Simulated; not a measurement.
**Bands by layer and vacuum level of four-layer SnO**

Aim: the bands that angle-resolved photoemission would see on four-layer SnO, and the vacuum level. Spin–orbit coupling is left out of the bands unless a step names it.

Method: DFT, PBEsol, plane-wave PAW, default files, scalar-relativistic.

### Step 1. The starting structure

It takes space group Cmce (No. 64, orthorhombic). Conventional cell: a = 5.474 Å, b = 5.476 Å, c = 10.222 Å, α = 90.00°, β = 90.00°, γ = 90.00°. Sn has 4 O at 2.25 to 2.26 Å nearest. Nearest to O lie 4 Sn at 2.25 to 2.26 Å. Farther neighbours and most contacts between anions are not listed.

### Step 2. The crystal that the slab is cut from

The crystal itself, as given and without relaxation, is the reference for what the surface changes.

The input, input.yaml:

```yaml
crystal:
  lattice:
    - [2.736912, -2.737796, 0.0]
    - [2.736912, 2.737796, 0.0]
    - [0.0, 0.0, 10.22196]
  atoms:
    - { symbol: Sn, position: [0.236547, 0.763453, 0.636142] }
    - { symbol: Sn, position: [0.763453, 0.236547, 0.363858] }
    - { symbol: Sn, position: [0.263453, 0.736547, 0.136142] }
    - { symbol: Sn, position: [0.736547, 0.263453, 0.863858] }
    - { symbol: O, position: [0.761944, 0.738056, 0.25] }
    - { symbol: O, position: [0.238056, 0.261944, 0.75] }
    - { symbol: O, position: [0.738056, 0.761944, 0.75] }
    - { symbol: O, position: [0.261944, 0.238056, 0.25] }
kpoints:
  mp_grid: { grid: [6, 6, 4] }
scf:
  occupations: { method: fermi_dirac, width: 0.05 }
  n_extra_bands: 4
hamiltonian:
  xc: pbesol
  pseudopotentials: { kind: paw }
output:
  forces: true
  stress: true
```

Launch:

```sh
dft run input.yaml --threads 4 --pin off --max-ram 14336MiB --backend cpu --events-out ev --progress --plain --runs-dir out
```

Numbers of over 12 decimals in the logs are rounded to 6 here.

The program printed:

```text
scf.n_extra_bands = 4 over 40 filled bands (N_el = 80.0): the run solves 44 bands
Engine: dft, aarch64-unknown-linux-gnu
Pseudopotentials: kind: paw
Pseudopotential: Sn, paw, valence charge 14, recommended cutoff 420 eV (normal), Sn.paw
Pseudopotential: O, paw, valence charge 6, recommended cutoff 420 eV (normal), O.paw
Functional definition: PBEsol
  exchange = pbesol_x
  correlation = pbesol_c
Crystal: 8 atoms, lattice volume = 153.188 Å³
Basis set: ecut = 420 eV, 3027 PW (Γ), exchange–correlation on 54×54×144 points (8 copies of the dense FFT grid, shifted against one another)
Bands: 44, of which v1, the nominal top of the filled ones, is band 40 counted from 1 (39 counted from 0)
Symmetry: 8 space group operations
Space group: Cmce (ITA 64), of the structure as read, at distance tolerance 5.4e-5 Å
k-points: 39 of 144
Non-local potential: Sn, projectors of the file, l = 0: 2, l = 1: 2, l = 2: 2, l = 3: 2
Non-local potential: O, projectors of the file, l = 0: 2, l = 1: 2, l = 2: 1
PAW form: soft (Blöchl's): semilocal exchange-correlation on the pseudo side does not see the compensation charge
PAW frozen core: Sn, regenerated for the run's functional, and the local potential with it (the file was generated under x = pbe(κ = 0.804, μ = 0.219515), c = pbe(β = 0.066725))
PAW frozen core: O, regenerated for the run's functional, and the local potential with it (the file was generated under x = pbe(κ = 0.804, μ = 0.219515), c = pbe(β = 0.066725))
PAW one-centre angular grid: Sn, 590 points (default); XC on 64 Gauss nodes
PAW one-centre angular grid: O, 110 points (default); XC on 64 Gauss nodes
Initial density: superposition of atomic densities (neutral atoms: chi_scale 0, normalization atom), corrected by the library's trained network
Initial wavefunctions: pseudopotential atomic-orbital guess
Functional: x = pbesol(κ = 0.804, μ = 0.123457), c = pbesol(β = 0.046)
SCF iter   1: F=—  HF=-26042.730344 eV  |F-HF|=—  |Δ(HF+E_count)|=         —  Δρ=1.27e-2  dr2=2.12e-1  ethr=1.77e-3  ⟨swp⟩=6.2  Hψ=6701  notcnv=0
preconditioner: auto → Resta (q_TF=auto, 2.448 Å⁻¹)  ε∞=3.6  [insulator: Δε(μ)=0.399 eV  Ē_g=16.590 eV  σ=0.050 eV  W_gap=0.96  n_scr=38 (ndim 8)  ℏωp=26.8 eV  f_vac=0.036  D(μ)=0.02/eV (n_scr^D=0)  ε∞_Penn≈3.6]
SCF iter   2: F=—  HF=-26042.689292 eV  |F-HF|=—  |Δ(HF+E_count)|=   4.11e-2  Δρ=4.57e-3  dr2=3.00e-2  ethr=2.66e-4  ⟨swp⟩=2.7  Hψ=3061  notcnv=0
SCF iter   3: F=—  HF=-26042.683016 eV  |F-HF|=—  |Δ(HF+E_count)|=   6.28e-3  Δρ=9.63e-4  dr2=1.52e-3  ethr=3.76e-5  ⟨swp⟩=2.0  Hψ=2459  notcnv=0
SCF iter   4: F=—  HF=-26042.683058 eV  |F-HF|=—  |Δ(HF+E_count)|=   4.19e-5  Δρ=2.48e-4  dr2=9.20e-5  ethr=1.90e-6  ⟨swp⟩=2.0  Hψ=3276  notcnv=0
SCF iter   5: F=—  HF=-26042.683037 eV  |F-HF|=—  |Δ(HF+E_count)|=   2.10e-5  Δρ=5.75e-5  dr2=6.93e-6  ethr=1.15e-7  ⟨swp⟩=2.0  Hψ=2340  notcnv=0
SCF iter   6: F=—  HF=-26042.683038 eV  |F-HF|=—  |Δ(HF+E_count)|=   1.31e-6  Δρ=2.04e-5  dr2=7.40e-7  ethr=8.66e-9  ⟨swp⟩=2.0  Hψ=3276  notcnv=0
SCF iter   7: F=-26042.683039 eV  HF=-26042.683039 eV  |F-HF|=3.58e-8  |Δ(HF+E_count)|=   7.80e-7  Δρ=4.29e-6  dr2=3.67e-8  ethr=1.25e-10  ⟨swp⟩=5.1  Hψ=6234  notcnv=0
SCF 1 converged in 7 iterations: F = -26042.683039 eV  dr2 = 3.67e-8
  greatest PAW one-centre occupation: 0.994 electrons in one spin orbital (limit 2), on the Sn atom at site 1 (counted from 0), in its partial waves of l = 2
SCF converged after 7 iterations
Free energy (F): -26042.683039 eV
Harris-Foulkes:  -26042.683039 eV  (|F-HF|=3.58e-8)
Internal energy: -26042.682903 eV  (E = F + TS)
E sigma→0 (E₀):  -26042.682971 eV
Entropy (-TS):   -0.000136 eV (-0.017 meV/atom)
Fermi energy:    8.680494 eV
--- Per-component energies (eV) ---
  E_band       = -464.498101
  E_kinetic    = 1440.233343
  E_local      = -5860.093094  (includes V_loc(G=0)·N_el)
  E_nonlocal   = 71.698785
  E_hartree    = 3100.000095
  E_xc         = -1806.660287
  E_vxc        = -758.944445  (∫ρ·V_xc dr)
  E_paw        = -16867.297097  (= ΣΔE_a)
  E_vpaw       = -1557.406722  (= ΣTr[D̂ρ^β])
  E_aug_tail   = 0.009490  (compensation charges beyond the density's cutoff)
  E_ewald      = -6121.854649
  E_core_change = 1.280511  (= ΣΔE_core)
  E_smearing   = -0.000136  (= −TS)
  E_closure    = 0.000000  (closes the sum)
  Σ components = -26042.683039   (vs F -26042.683039, Δ=0.00e0)
--- Forces (eV/Å), atoms counted from 1 ---
  atom   1  Sn    -0.00000000    -0.04206029     0.38221206
  atom   2  Sn     0.00000000     0.04206029    -0.38221206
  atom   3  Sn     0.00000000     0.04206029     0.38221206
  atom   4  Sn    -0.00000000    -0.04206029    -0.38221206
  atom   5  O      0.00000000     0.00120652    -0.00000000
  atom   6  O      0.00000000    -0.00120652    -0.00000000
  atom   7  O      0.00000000    -0.00120652     0.00000000
  atom   8  O      0.00000000     0.00120652     0.00000000
  max |Σ_I F_I| component: 5.55e-17 eV/Å
--- Stress (GPa, compression-positive) ---
       -4.274242       0.000000       0.000000
        0.000000      -4.271641       0.000000
        0.000000       0.000000      -3.599255
  P = ⅓ Tr σ = -4.0484 GPa (-40.484 kbar)
```

Elapsed: 5.5 s, on 4 threads of Arm Neoverse V1, shared host; peak memory 0.65 GiB.

In the SCF lines HF is the Harris–Foulkes energy and dr2 the Hartree energy of the density residual, in eV; the loop may stop once dr2 is under the threshold and the program's other checks hold. Hψ counts applications of the Hamiltonian.

Numbers from this step:

```yaml
free_energy: -26042.6830 eV
energy_at_zero_smearing: -26042.6830 eV
fermi_energy: 8.680 eV
gap_by_band_count: 0.4987 eV
symmetry_operations: 8
pressure: -4.048 GPa
```

At this lattice the functional leaves a pressure of -4.0 GPa, which narrows the bands against the functional's own equilibrium.

The run ends at a pressure of -4.05 GPa, with forces up to 0.38 eV/Å.

### Step 3. Relaxing the atoms

System of this step: SnO. The cell holds 16 atoms: 8 Sn and 8 O. Its edges and angles: a = 3.871 Å, b = 3.871 Å, c = 32.661 Å, α = 90.0°, β = 90.0°, γ = 90.0°. It derives from SnO. How the cell was made: sheets cut from a layered crystal; 4 sheets. Regions: L1, 1 atom (1 Sn); L2, 2 atoms (2 O); L3, 1 atom (1 Sn); mid, 2 atoms (2 Sn); rest, 10 atoms (4 Sn and 6 O). Vacuum lies along c.

Levels and vacuum steps follow bond lengths, so the atoms are relaxed first. A dispersion term is on, which sets the spacing of the sheets.

The input, input.yaml:

```yaml
crystal:
  lattice:
    - [3.871203202, 0.0, 0.0]
    - [0.001250165, 3.871203, 0.0]
    - [0.0, 0.0, 32.6606438434]
  atoms:
    - { symbol: Sn, position: [0.263453, 0.263453, 0.770365825] }
    - { symbol: O, position: [0.261944, 0.761944, 0.734731135] }
    - { symbol: O, position: [0.761944, 0.261944, 0.734731135] }
    - { symbol: Sn, position: [0.763453, 0.763453, 0.699096445] }
    - { symbol: Sn, position: [0.236547, 0.236547, 0.613878402] }
    - { symbol: O, position: [0.738056, 0.238056, 0.578243712] }
    - { symbol: O, position: [0.238056, 0.738056, 0.578243712] }
    - { symbol: Sn, position: [0.736547, 0.736547, 0.542609022] }
    - { symbol: Sn, position: [0.263453, 0.263453, 0.457390978] }
    - { symbol: O, position: [0.261944, 0.761944, 0.421756288] }
    - { symbol: O, position: [0.761944, 0.261944, 0.421756288] }
    - { symbol: Sn, position: [0.763453, 0.763453, 0.386121598] }
    - { symbol: Sn, position: [0.236547, 0.236547, 0.300903555] }
    - { symbol: O, position: [0.738056, 0.238056, 0.265268865] }
    - { symbol: O, position: [0.238056, 0.738056, 0.265268865] }
    - { symbol: Sn, position: [0.736547, 0.736547, 0.229634175] }
kpoints:
  mp_grid: { grid: [8, 8, 1] }
scf:
  occupations: { method: fermi_dirac, width: 0.05 }
  n_extra_bands: 13
hamiltonian:
  xc: pbesol
  pseudopotentials: { kind: paw }
  dispersion: d3bj
output:
  forces: true
  write_potential: true
  volumetric_format: []
relax:
  f_tol: 0.03
  max_steps: 45
  cell: { fix: [c, alpha, beta] }
```

The program printed:

```text
[...]
Crystal: 16 atoms, lattice volume = 489.459 Å³
Basis set: ecut = 420 eV, 9661 PW (Γ), exchange–correlation on 54×54×450 points (8 copies of the dense FFT grid, shifted against one another)
Bands: 93, of which v1, the nominal top of the filled ones, is band 80 counted from 1 (79 counted from 0)
Symmetry: 4 space group operations
[...]
k-points: 21 of 64
[...]
SCF iter   1: F=—  HF=-52087.928285 eV  |F-HF|=—  |Δ(HF+E_count)|=         —  Δρ=1.06e-2  dr2=5.02e-1  ethr=1.77e-3  ⟨swp⟩=7.2  Hψ=7535  notcnv=0  defer=2
[...]
SCF iter   9: F=-52087.825766 eV  HF=-52087.825766 eV  |F-HF|=1.64e-8  |Δ(HF+E_count)|=   2.45e-7  Δρ=2.04e-6  dr2=2.97e-8  ethr=6.25e-11  ⟨swp⟩=11.0  Hψ=15295  notcnv=0
SCF 1 converged in 9 iterations: F = -52087.825766 eV  dr2 = 2.97e-8
[...]
relax step   1: F+E_penalty+E_count = -52087.82576630 eV  Δ(F+E_penalty+E_count) = +0.000e0 eV  max|allowed force component| = 4.986e-1 eV/Å  Δτ_max = 0.0000 Å  P = -3.311 GPa  Ω = 489.459 Å³  fix = [c, alpha, beta]  reactions: c -2.739 GPa; alpha +0.044, beta +0.044 GPa/rad  (9 SCF iters, dr2 threshold 1.00e-7 eV, accepted)
Crystal: 16 atoms, lattice volume = 457.223 Å³
Basis set: ecut = 420 eV, 8909 PW (Γ), exchange–correlation on 54×54×450 points (8 copies of the dense FFT grid, shifted against one another)
[...]
iter 1 solved again at ethr=3.84e-4 eV; its pass at ethr=3.10e-3 eV (dr2=6.15e-1 eV) is discarded
[...]
SCF iter   8: F=-52088.264443 eV  HF=-52088.264443 eV  |F-HF|=2.37e-7  |Δ(HF+E_count)|=   1.32e-6  Δρ=6.14e-6  dr2=3.82e-7  ethr=1.00e-9  ⟨swp⟩=12.3  Hψ=17145  notcnv=0
SCF 2 converged in 8 iterations: F = -52088.264443 eV  dr2 = 3.82e-7
relax step   2: F+E_penalty+E_count = -52088.26444320 eV  Δ(F+E_penalty+E_count) = -4.387e-1 eV  max|allowed force component| = 3.367e-1 eV/Å  Δτ_max = 0.1923 Å  P = -0.710 GPa  Ω = 457.223 Å³  energy of the carried Pulay correction = +5.701e-2 eV  fix = [c, alpha, beta]  reactions: c -2.271 GPa; alpha +0.062, beta +0.062 GPa/rad  (8 SCF iters, dr2 threshold 1.60e-6 eV, accepted)
Crystal: 16 atoms, lattice volume = 461.604 Å³
Basis set: ecut = 420 eV, 9013 PW (Γ), exchange–correlation on 54×54×450 points (8 copies of the dense FFT grid, shifted against one another)
[...]
SCF iter   8: F=-52088.366936 eV  HF=-52088.366936 eV  |F-HF|=3.33e-7  |Δ(HF+E_count)|=   1.36e-6  Δρ=1.12e-5  dr2=7.25e-7  ethr=1.00e-9  ⟨swp⟩=13.0  Hψ=17232  notcnv=0
SCF 3 converged in 8 iterations: F = -52088.366936 eV  dr2 = 7.25e-7
relax step   3: F+E_penalty+E_count = -52088.36693552 eV  Δ(F+E_penalty+E_count) = -1.025e-1 eV  max|allowed force component| = 1.714e-1 eV/Å  Δτ_max = 0.1939 Å  P = -0.069 GPa  Ω = 461.604 Å³  energy of the carried Pulay correction = +4.904e-2 eV  fix = [c, alpha, beta]  reactions: c -0.772 GPa; alpha +0.029, beta +0.029 GPa/rad  (8 SCF iters, dr2 threshold 1.60e-6 eV, accepted)
[...]
relax step   4: F+E_penalty+E_count = -52088.45148367 eV  Δ(F+E_penalty+E_count) = -8.455e-2 eV  max|allowed force component| = 5.992e-2 eV/Å  Δτ_max = 0.1956 Å  P = -0.272 GPa  Ω = 463.094 Å³  energy of the carried Pulay correction = +4.634e-2 eV  fix = [c, alpha, beta]  reactions: c -0.763 GPa; alpha +0.034, beta +0.034 GPa/rad  (8 SCF iters, dr2 threshold 1.60e-6 eV, accepted)
[...]
relax step   5: F+E_penalty+E_count = -52088.49945946 eV  Δ(F+E_penalty+E_count) = -4.798e-2 eV  max|allowed force component| = 7.850e-2 eV/Å  Δτ_max = 0.2000 Å  P = -0.023 GPa  Ω = 464.375 Å³  energy of the carried Pulay correction = +4.403e-2 eV  fix = [c, alpha, beta]  reactions: c -0.123 GPa; alpha +0.013, beta +0.013 GPa/rad  (8 SCF iters, dr2 threshold 2.24e-7 eV, accepted)
[...]
relax step   6: F+E_penalty+E_count = -52088.50376765 eV  Δ(F+E_penalty+E_count) = -4.308e-3 eV  max|allowed force component| = 3.855e-2 eV/Å  Δτ_max = 0.1272 Å  P = +0.084 GPa  Ω = 464.629 Å³  energy of the carried Pulay correction = +4.358e-2 eV  fix = [c, alpha, beta]  reactions: c +0.155 GPa; alpha +0.001, beta +0.001 GPa/rad  (8 SCF iters, dr2 threshold 3.85e-7 eV, accepted)
[...]
relax step   7: F+E_penalty+E_count = -52088.50469303 eV  Δ(F+E_penalty+E_count) = -9.254e-4 eV  max|allowed force component| = 1.388e-2 eV/Å  Δτ_max = 0.0346 Å  P = +0.035 GPa  Ω = 464.971 Å³  energy of the carried Pulay correction = +4.296e-2 eV  fix = [c, alpha, beta]  reactions: c +0.096 GPa; alpha -0.002, beta -0.002 GPa/rad  (7 SCF iters, dr2 threshold 9.29e-8 eV, accepted)
[...]
relax step   8: F+E_penalty+E_count = -52088.47042062 eV  Δ(F+E_penalty+E_count) = +3.427e-2 eV  max|allowed force component| = 1.601e-2 eV/Å  Δτ_max = 0.0000 Å  P = -0.059 GPa  Ω = 464.971 Å³  fix = [c, alpha, beta]  reactions: c +0.034 GPa; alpha -0.002, beta -0.002 GPa/rad  stress off target by 1.06e-1 GPa on what of the cell is left free  SCF on the basis re-selected at this cell (its energy is not comparable with the rows above)  (8 SCF iters)
[...]
relax step   9: F+E_penalty+E_count = -52088.47286747 eV  Δ(F+E_penalty+E_count) = -2.447e-3 eV  max|allowed force component| = 1.124e-3 eV/Å  Δτ_max = 0.0083 Å  P = +0.002 GPa  Ω = 463.966 Å³  energy of the carried Pulay correction = +1.929e-3 eV  fix = [c, alpha, beta]  reactions: c +0.008 GPa; alpha -0.000, beta -0.000 GPa/rad  (7 SCF iters, dr2 threshold 2.80e-8 eV, accepted)
[...]
SCF iter   1: F=—  HF=-52088.471714 eV  |F-HF|=—  |Δ(HF+E_count)|=         —  Δρ=1.09e-5  dr2=9.15e-8  ethr=3.57e-7  ⟨swp⟩=4.7  Hψ=14395  notcnv=0
eigensolver tolerance schedule: the retry pair's looser diagonalisation over-reported the residual by 6232.31 of it (diagonalisation noise at 2.53 of the residual, at the tolerance the schedule requests for it); recorded, not acted on — ethr = c·dr2/N_el stays at c = 1.0e-1
[...]
SCF iter   2: F=—  HF=-52088.471197 eV  |F-HF|=—  |Δ(HF+E_count)|=   5.18e-4  Δρ=6.65e-6  dr2=1.74e-7  ethr=5.72e-11  ⟨swp⟩=4.9  Hψ=6052  notcnv=0
[...]
SCF iter   6: F=-52088.471197 eV  HF=-52088.471197 eV  |F-HF|=1.60e-10  |Δ(HF+E_count)|=  3.35e-10  Δρ=6.31e-8  dr2=9.84e-11  ethr=1.00e-12  ⟨swp⟩=10.8  Hψ=14165  notcnv=0
SCF 10 converged in 6 iterations: F = -52088.471197 eV  dr2 = 9.84e-11
relax step  10: F+E_penalty+E_count = -52088.47119667 eV  Δ(F+E_penalty+E_count) = +1.671e-3 eV  max|allowed force component| = 1.150e-3 eV/Å  Δτ_max = 0.0000 Å  P = -0.002 GPa  Ω = 463.966 Å³  fix = [c, alpha, beta]  reactions: c +0.007 GPa; alpha -0.000, beta -0.000 GPa/rad  stress off target by 6.04e-3 GPa on what of the cell is left free  SCF on the basis re-selected at this cell (its energy is not comparable with the rows above)  (6 SCF iters)
[...]
WARN: The output density's exchange-correlation potential varies sharply where the density is thin. Do not read a vacuum level from v_tot or v_xc, or from such a field of the output density. On a cell that repeats whose density bears no net charge and no dipole along the vacuum's axis use v_es (v_loc + v_h of the components); under efield.dipole_correction with no amplitude use v_es + v_field, which holds any externa [...]
SCF converged after 6 iterations
Free energy (F): -52088.471197 eV
[...]
Internal energy: -52088.463854 eV  (E = F + TS)
E sigma→0 (E₀):  -52088.467525 eV
Entropy (-TS):   -0.007343 eV (-0.459 meV/atom)
Fermi energy:    4.347820 eV
[...]
--- Forces (eV/Å), atoms counted from 1 ---
  atom   1  Sn    -0.00022287    -0.00022279     0.00002673
  atom   2  O      0.00042536     0.00031257     0.00094900
  atom   3  O      0.00031270     0.00042526     0.00094900
  atom   4  Sn    -0.00017813    -0.00017808     0.00045931
  atom   5  Sn     0.00009638     0.00009634     0.00114966
  atom   6  O     -0.00048864    -0.00066162     0.00033540
  atom   7  O     -0.00066178    -0.00048843     0.00033540
  atom   8  Sn     0.00049349     0.00049333    -0.00008945
  atom   9  Sn    -0.00049349    -0.00049333     0.00008945
  atom  10  O      0.00048864     0.00066162    -0.00033540
  atom  11  O      0.00066178     0.00048843    -0.00033540
  atom  12  Sn    -0.00009638    -0.00009634    -0.00114966
  atom  13  Sn     0.00017813     0.00017808    -0.00045931
  atom  14  O     -0.00042536    -0.00031257    -0.00094900
  atom  15  O     -0.00031270    -0.00042526    -0.00094900
  atom  16  Sn     0.00022287     0.00022279    -0.00002673
  max |Σ_I F_I| component: 3.63e-19 eV/Å
--- Stress (GPa, compression-positive) ---
       -0.006021      -0.000024       0.000364
       -0.000024      -0.006021       0.000364
        0.000364       0.000364       0.006931
  P = ⅓ Tr σ = -0.0017 GPa (-0.017 kbar)
--- Band table (eV; the first three rows and the last of 21) ---
  k-point 0: bands = [... 76 lower, 2.3367, 3.2512, 3.9820, 4.3230, 6.0170, 6.0502, 6.1076, 6.2714, ... 9 higher]
  k-point 1: bands = [... 76 lower, 2.4072, 3.3967, 4.0051, 4.3018, 5.9592, 6.2849, 6.4689, 6.5292, ... 9 higher]
  k-point 2: bands = [... 76 lower, 2.5312, 3.2870, 3.5704, 3.7208, 5.7500, 6.2644, 6.7957, 7.1370, ... 9 higher]
  k-point 20: bands = [... 76 lower, 2.1248, 2.1248, 2.5159, 2.5159, 4.1557, 4.1557, 4.8112, 4.8112, ... 9 higher]
--- Relaxed structure (8 steps of the walk, 8 accepted, 2 SCFs on fresh bases) ---
  F+E_penalty+E_count = -52088.47119667 eV   max|allowed force component| = 1.150e-3 eV/Å   (the final SCF, on the basis selected at the relaxed cell)
  cell:  # Å, volume = 463.9661 Å³
    - [3.769040, -0.000607705, 0]
    - [0.000609467, 3.769040, 0]
    - [0, 0, 32.6606438434]
  atoms:
    - { symbol: Sn, position: [0.249939, 0.249939, 0.746081] }
    - { symbol: O, position: [0.249923, 0.749922, 0.710388] }
    - { symbol: O, position: [0.749922, 0.249923, 0.710388] }
    - { symbol: Sn, position: [0.749946, 0.749946, 0.674672] }
    - { symbol: Sn, position: [0.250033, 0.250033, 0.605172] }
    - { symbol: O, position: [0.750055, 0.250056, 0.569799] }
    - { symbol: O, position: [0.250056, 0.750055, 0.569799] }
    - { symbol: Sn, position: [0.750019, 0.750019, 0.534388] }
    - { symbol: Sn, position: [0.249981, 0.249981, 0.465612] }
    - { symbol: O, position: [0.249945, 0.749944, 0.430201] }
    - { symbol: O, position: [0.749944, 0.249945, 0.430201] }
    - { symbol: Sn, position: [0.749967, 0.749967, 0.394828] }
    - { symbol: Sn, position: [0.250054, 0.250054, 0.325328] }
    - { symbol: O, position: [0.750077, 0.250078, 0.289612] }
    - { symbol: O, position: [0.250078, 0.750077, 0.289612] }
    - { symbol: Sn, position: [0.750061, 0.750061, 0.253919] }
```

The job ended after 3.2 min (4 threads; peak memory 1.7 GiB; 13 min of CPU time).

Step by step:

```csv
step,energy less that of the first step (eV),largest force component (eV/Å),pressure (GPa),volume (Å³)
1,0.0000,0.4986,-3.31,489.46
2,-0.4387,0.3367,-0.71,457.22
3,-0.5412,0.1714,-0.07,461.60
4,-0.6257,0.0599,-0.27,463.09
5,-0.6737,0.0785,-0.02,464.38
6,-0.6780,0.0385,0.08,464.63
7,-0.6789,0.0139,0.04,464.97
8*,-0.6447,0.0160,-0.06,464.97
9,-0.6471,0.0011,0.00,463.97
10*,-0.6454,0.0011,0.00,463.97
```

Relaxation steps marked * repeat the geometry before them on a plane-wave basis chosen anew for their cell, so energy and pressure can jump there.

The run keeps the 4 symmetry operations that it works with, so distortions that break them were not tested.

```
cell as run  before  after  change
      a (Å)   3.871  3.769  -2.6 %
      b (Å)   3.871  3.769  -2.6 %
      γ (°)   89.98  90.00  +0.0 %
```

The atoms that moved most (Å, along periodic axes as changes of fractional coordinates times the final cell, across vacuum about the mean position):

```csv
atom,dx,dy,dz,length
Sn4,-0.051,-0.051,-0.798,0.801
Sn13,0.051,0.051,0.798,0.801
O14,0.045,0.045,0.795,0.798
O15,0.045,0.045,0.795,0.798
O3,-0.045,-0.045,-0.795,0.798
O2,-0.045,-0.045,-0.795,0.798
Sn1,-0.051,-0.051,-0.793,0.796
Sn16,0.051,0.051,0.793,0.796
```

Numbers from this step:

| Quantity | Value |
| --- | --- |
| free energy | -52088.4712 eV |
| energy at zero smearing | -52088.4675 eV |
| smearing term TS | 0.007343 eV |
| Fermi energy | 4.348 eV |
| symmetry operations | 4 |
| pressure | -0.001704 GPa |
| work function, upper face | 4.154 eV |
| work function, lower face | 4.154 eV |

Moves this large partly reflect the lattice, which isn't this functional's own: the parent crystal stands at -4.0 GPa.

[end of part 1 of 4]

[Logs are printed without paths, hosts, clocks, repeated set-up lines and the standing remarks that a program may print on its own settings, such as how far it seeks lower states.]

[Hosts, paths, dates, database ids (printed as entryN), source tags and the programs' standing remarks are cut or masked in the printed files.]

[Maps of the electrostatic potential energy from the program leave out the sawtooth potential of an applied field or a dipole correction, so their vacuum need not be flat; work functions include it.]
